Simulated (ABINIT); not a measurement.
# NaHO (P2_1/m): G0W0 with ABINIT, start to end

How does a plane-wave GW calculation on NaHO (P2_1/m) run from the first input to the gap?

Calculated with ABINIT 10.8.3; LDA and many-body steps on it, plane waves.

## (1) Set-up

It takes space group P2_1/m (No. 11, monoclinic). The conventional cell has a = 3.378 Å, b = 3.372 Å, c = 5.607 Å, α = 90.00°, β = 106.10°, γ = 90.00°. Na has 5 O at 2.27 to 2.42 Å nearest. Nearest to H lie 1 O at 0.97 Å. Nearest to O lie 1 H at 0.97 Å and 5 Na at 2.27 to 2.42 Å. Farther neighbours and most contacts between anions are not listed.

The cell and positions are those that the Materials Project relaxed with its own functionals (PBE, PBE+U or r2SCAN), kept fixed.

## (2) Ground state

This step: ABINIT 10.8.3; DFT, LDA, plane waves, norm-conserving pseudopotentials.

The ground-state density comes first.

File run.abi:

```
acell 3*1.0 Angstrom
rprim 
  3.377892849400 0.000000000000 0.000000000000
  0.000000000000 3.372063600000 0.000000000000
  -1.555168605400 0.000000000000 5.386956247000
ntypat 3
znucl 11 1 8
natom 6
typat 1 1 2 2 3 3
xred 
  0.667027160000 0.250000000000 0.818371550000
  0.332972840000 0.750000000000 0.181628450000
  0.959471820000 0.250000000000 0.419055050000
  0.040528180000 0.750000000000 0.580944950000
  0.146226840000 0.750000000000 0.759474810000
  0.853773160000 0.250000000000 0.240525190000
pp_dirpath "pseudos"
pseudos "Na.upf, H.upf, O.upf"
ecut 38
ngkpt 6 6 4
nshiftk 1
shiftk 0 0 0
kptopt 1
chksymbreak 0
nband 23
occopt 1
tolvrs 1e-10
nstep 60
prtwf 0
optforces 0
optstress 0
indata_prefix "in"
outdata_prefix "out"
tmpdata_prefix "tmp"
```

Launch:

```sh
$ OMP_NUM_THREADS=1 mpirun -n 8 abinit run.abi > log
```

Numbers of over 12 decimals in the logs are rounded to 6 here.

The log of the run:

```text
.Version 10.8.3 of ABINIT. v10.8.2 released Aug 2026.

 Symmetries : space group P2_1/m (# 11); Bravais mP (primitive monocl.)
================================================================================
 Values of the parameters that define the memory need of the present run
     intxc =       0    ionmov =       0      iscf =       7    lmnmax =       5
     lnmax =       5     mgfft =      60  mpssoang =       3    mqgrid =    3001
     natom =       6  nloc_mem =       1    nspden =       1   nspinor =       1
    nsppol =       1      nsym =       4    n1xccc =    2501    ntypat =       3
    occopt =       1   xclevel =       1
-    mband =          23        mffmem =           1         mkmem =           7
       mpw =        4658          nfft =       77760          nkpt =          56
================================================================================
  Rough estimation (10% accuracy) of disk space for files :
================================================================================

--------------------------------------------------------------------------------
------------- Echo of variables that govern the present computation ------------
--------------------------------------------------------------------------------
 -outvars: echo values of preprocessed input variables --------
            acell      1.8897261259E+00  1.8897261259E+00  1.8897261259E+00 Bohr

      chksymbreak           0
             ecut      3.80000000E+01 Hartree
-          fftalg         312

              ixc       -1012
              kpt      0.00000000E+00  0.00000000E+00  0.00000000E+00
                       1.66666667E-01  0.00000000E+00  0.00000000E+00
                       3.33333333E-01  0.00000000E+00  0.00000000E+00
                       5.00000000E-01  0.00000000E+00  0.00000000E+00
                       0.00000000E+00  1.66666667E-01  0.00000000E+00
                       1.66666667E-01  1.66666667E-01  0.00000000E+00
                       3.33333333E-01  1.66666667E-01  0.00000000E+00
                       5.00000000E-01  1.66666667E-01  0.00000000E+00
                       0.00000000E+00  3.33333333E-01  0.00000000E+00
   [... 39 further rows ...]
                       0.00000000E+00  3.33333333E-01  5.00000000E-01
                       1.66666667E-01  3.33333333E-01  5.00000000E-01
                       outvar_i_n : Printing only first  50 k-points.
         kptrlatt        6    0    0      0    6    0      0    0    4
          kptrlen      3.82336601E+01
P           mkmem           7
            natom           6
            nband          23
            ngfft          36      36      60
             nkpt          56
            nstep          60
             nsym           4
           ntypat           3
              occ      2.000000  2.000000  2.000000  2.000000  2.000000  2.000000
                       2.000000  2.000000  2.000000  2.000000  2.000000  2.000000
                       2.000000  2.000000  2.000000  2.000000  0.000000  0.000000
                       0.000000  0.000000  0.000000  0.000000  0.000000
        optforces           0
        optstress           0
            prtwf           0
            rprim      3.3778928494E+00  0.0000000000E+00  0.0000000000E+00
[...]
spgroup          11

           tolvrs      1.00000000E-10

             xred      6.6702716000E-01  2.5000000000E-01  8.1837155000E-01
[...]
znucl       11.00000    1.00000    8.00000

================================================================================

 chkinp: Checking input parameters for consistency.

================================================================================
== DATASET  1 ==================================================================
-   mpi_nproc: 8, omp_nthreads: 1 (-1 if OMP is not activated)

--- !DatasetInfo
iteration_state: {dtset: 1, }
dimensions: {natom: 6, nkpt: 56, mband: 23, nsppol: 1, nspinor: 1, nspden: 1, mpw: 4658, }
cutoff_energies: {ecut:  38.0, pawecutdg:  -1.0, }
electrons: {nelect:   3.20000000E+01, charge:   0.00000000E+00, occopt:   1.00000000E+00, tsmear:   1.00000000E-02, }

 Real(R)+Recip(G) space primitive vectors, cartesian coordinates (Bohr,Bohr^-1):
 R(1)=  6.3832924  0.0000000  0.0000000  G(1)=  0.1566590  0.0000000  0.0452261
 R(2)=  0.0000000  6.3722767  0.0000000  G(2)=  0.0000000  0.1569298  0.0000000
 R(3)= -2.9388427  0.0000000 10.1798720  G(3)=  0.0000000  0.0000000  0.0982331
 Unit cell volume ucvol=  4.1407754E+02 bohr^3
 Angles (23,13,12)=  9.00000000E+01  1.06102981E+02  9.00000000E+01 degrees

 getcut: wavevector=  0.0000  0.0000  0.0000  ngfft=  36  36  60
         ecut(hartree)=     38.000   => boxcut(ratio)=   2.03246

--- Pseudopotential description ------------------------------------------------
- Na Generated using ONCVPSP code by D. R. Hamann
- 11.00000   9.00000  180309                  znucl, zion, pspdat
12 -1012 1 -1 1968                            pspcod,pspxc,lmax,lloc,mmax
     nproj     2     2     0
  pspatm : epsatm=    9.37365322
         --- l  ekb(1:nproj) -->
[...]
pspatm: atomic psp has been read  and splines computed

- H Generated using ONCVPSP code by D. R. Hamann
-  1.00000   1.00000  180309                  znucl, zion, pspdat
12 -1012 1 -1 1180                            pspcod,pspxc,lmax,lloc,mmax
     nproj     2     1     0
  pspatm : epsatm=    0.35439867
         --- l  ekb(1:nproj) -->
[...]
1   -0.275071
 pspatm: atomic psp has been read  and splines computed

- O Generated using ONCVPSP code by D. R. Hamann
-  8.00000   6.00000  201201                  znucl, zion, pspdat
12 -1012 2 -1 926                             pspcod,pspxc,lmax,lloc,mmax
     nproj     2     2     1
  pspatm : epsatm=    6.27558587
         --- l  ekb(1:nproj) -->
[...]
2   -1.033686
 pspatm: atomic psp has been read  and splines computed

   1.02423282E+03                                ecore*ucvol(ha*bohr**3)
--------------------------------------------------------------------------------

_setup2: Arith. and geom. avg. npw (full set) are    4631.785    4631.773

================================================================================

--- !BeginCycle
iteration_state: {dtset: 1, }
solver: {iscf: 7, nstep: 60, nline: 4, wfoptalg: 0, }
tolerances: {tolvrs: 1.00E-10, }

     iter   Etot(hartree)      deltaE(h)  residm     vres2
 ETOT  1  -125.17198123617    -1.252E+02 1.007E-01 1.131E+03
 ETOT  2  -125.13438593909     3.760E-02 1.882E-02 1.025E+03
 ETOT  3  -125.51813605993    -3.838E-01 1.278E-02 5.320E+01
 ETOT  4  -125.52814443555    -1.001E-02 1.603E-03 2.670E+00
 ETOT  5  -125.52885792974    -7.135E-04 8.769E-04 2.493E-01
 ETOT  6  -125.52887628478    -1.836E-05 5.914E-04 5.532E-02
 ETOT  7  -125.52888448411    -8.199E-06 2.987E-04 1.132E-03
 ETOT  8  -125.52888467844    -1.943E-07 1.524E-04 5.691E-06
 ETOT  9  -125.52888468041    -1.969E-09 2.281E-04 3.553E-07
 ETOT 10  -125.52888468046    -5.174E-11 1.091E-04 3.186E-09
 ETOT 11  -125.52888468046     1.080E-12 2.226E-04 2.064E-10
 ETOT 12  -125.52888468046    -4.547E-13 6.816E-05 2.511E-12

 At SCF step   12       vres2   =  2.51E-12 < tolvrs=  1.00E-10 =>converged.

--- !ResultsGS
iteration_state: {dtset: 1, }
comment   : Summary of ground state results
lattice_vectors:
- [  6.3832924,   0.0000000,   0.0000000, ]
- [  0.0000000,   6.3722767,   0.0000000, ]
- [ -2.9388427,   0.0000000,  10.1798720, ]
lattice_lengths: [   6.38329,    6.37228,   10.59559, ]
lattice_angles: [ 90.000, 106.103,  90.000, ] # degrees, (23, 13, 12)
lattice_volume:   4.1407754E+02
convergence: {deltae: -4.547E-13, res2:  2.511E-12, residm:  6.816E-05, diffor:  0.000E+00, }
etotal    :  -1.25528885E+02
entropy   :   0.00000000E+00
fermie    :  -1.30759379E-02
cartesian_stress_tensor: null
pressure_GPa: null
xred      :
- [  6.6703E-01,   2.5000E-01,   8.1837E-01, Na]
- [  3.3297E-01,   7.5000E-01,   1.8163E-01, Na]
- [  9.5947E-01,   2.5000E-01,   4.1906E-01,  H]
- [  4.0528E-02,   7.5000E-01,   5.8094E-01,  H]
- [  1.4623E-01,   7.5000E-01,   7.5947E-01,  O]
- [  8.5377E-01,   2.5000E-01,   2.4053E-01,  O]
cartesian_forces: null
force_length_stats: {min: null, max: null, mean: null, }

 Integrated electronic density in atomic spheres:
 ------------------------------------------------
 Atom  Sphere_radius  Integrated_density
[...]
================================================================================

 ----iterations are completed or convergence reached----

 Mean square residual over all n,k,spin=   14.767E-08; max=  68.160E-06
 reduced coordinates (array xred) for    6 atoms
[...]
0.332972840000      0.750000000000      0.181628450000
       0.959471820000      0.250000000000      0.419055050000
       0.040528180000      0.750000000000      0.580944950000
       0.146226840000      0.750000000000      0.759474810000
       0.853773160000      0.250000000000      0.240525190000
 rms dE/dt=  0.0000E+00; max dE/dt=  0.0000E+00; dE/dt below (all hartree)
    1       0.000000000000      0.000000000000      0.000000000000
    2       0.000000000000      0.000000000000      0.000000000000
    3       0.000000000000      0.000000000000      0.000000000000
    4       0.000000000000      0.000000000000      0.000000000000
    5       0.000000000000      0.000000000000      0.000000000000
    6       0.000000000000      0.000000000000      0.000000000000

 cartesian coordinates (angstrom) at end:
    1      0.980441     0.843016     4.408532
    2      0.842284     2.529048     0.978425
    3      2.589292     0.843016     2.257431
    4     -0.766567     2.529048     3.129525
    5     -0.687173     2.529048     4.091258
    6      2.509897     0.843016     1.295699
 length scales=  1.889726125908  1.889726125908  1.889726125908 bohr
              =  1.000000000000  1.000000000000  1.000000000000 angstroms
 prteigrs : about to open file out_EIG
 Fermi (or HOMO) energy (hartree) =  -0.01308   Average Vxc (hartree)=  -0.34930
 Eigenvalues (hartree) for nkpt=  56  k points:
 kpt#   1, nband= 23, wtk=  0.00694, kpt=  0.0000  0.0000  0.0000 (reduced coord)
  -1.78820   -1.78750   -0.78296   -0.77995   -0.77745   -0.77732   -0.77542   -0.77516
  -0.64363   -0.62002   -0.21242   -0.14578   -0.03226   -0.02308   -0.02082   -0.01308
   0.09471    0.30014    0.31033    0.38618    0.40463    0.50085    0.51469
 prteigrs : prtvol=0 or 1, do not print more k-points.

--- !EnergyTerms
iteration_state     : {dtset: 1, }
comment             : Components of total free energy in Hartree
kinetic             :  7.89324498503625E+01
hartree             :  4.42208235785837E+01
xc                  : -2.23755171291536E+01
Ewald energy        : -6.92078305494313E+01
psp_core            :  2.47352901905447E+00
local_psp           : -1.24247057125754E+02
non_local_psp       : -3.53252823241208E+01
total_energy        : -1.25528884680459E+02
total_energy_eV     : -3.41581496606718E+03
band_energy         : -2.00731893249356E+01

== END DATASET(S) ==============================================================
================================================================================

 -outvars: echo values of variables after computation  --------
           etotal     -1.2552888468E+02
            nband          23
             nkpt          56
          spgroup          11
 [... the other variables as echoed above ...]

 Calculation completed.
```

Elapsed: 56 s, on 8 MPI ranks of Arm Neoverse N1, shared host; peak memory 0.66 GiB.

Numbers from this step:

| Quantity | Value |
| --- | --- |
| total energy | -3415.8150 eV |
| gap | 2.933 eV |
| k of the valence top | 0, 0, 0 |
| k of the conduction bottom | 0, 0, 0 |
| least direct gap | 2.933 eV |

The gap is direct, at Γ.

[end of part 1 of 3]

[Paths, hosts, dates, memory and timing lines, banners, echoed tables and standing remarks are left out of the program output.]

[Logs are printed without paths, hosts, clocks, repeated set-up lines and the standing remarks that a program may print on its own settings, such as how far it seeks lower states.]

[Runs of the session that timed out or met a known fault of the program may be left out.]

[Hosts, paths, dates, database ids (printed as entryN), source tags and the programs' standing remarks are cut or masked in the printed files.]

[G0W0 gaps are taken among the corrected bands and points alone; a level outside them can change the order at an edge.]

[Where the unnamed code stands beside ABINIT at settings called matched, ABINIT's density can come from a denser mesh and the files from another edition; pairs whose starting gaps differed by over 0.03 eV were left out, so agreement reads better than it is.]
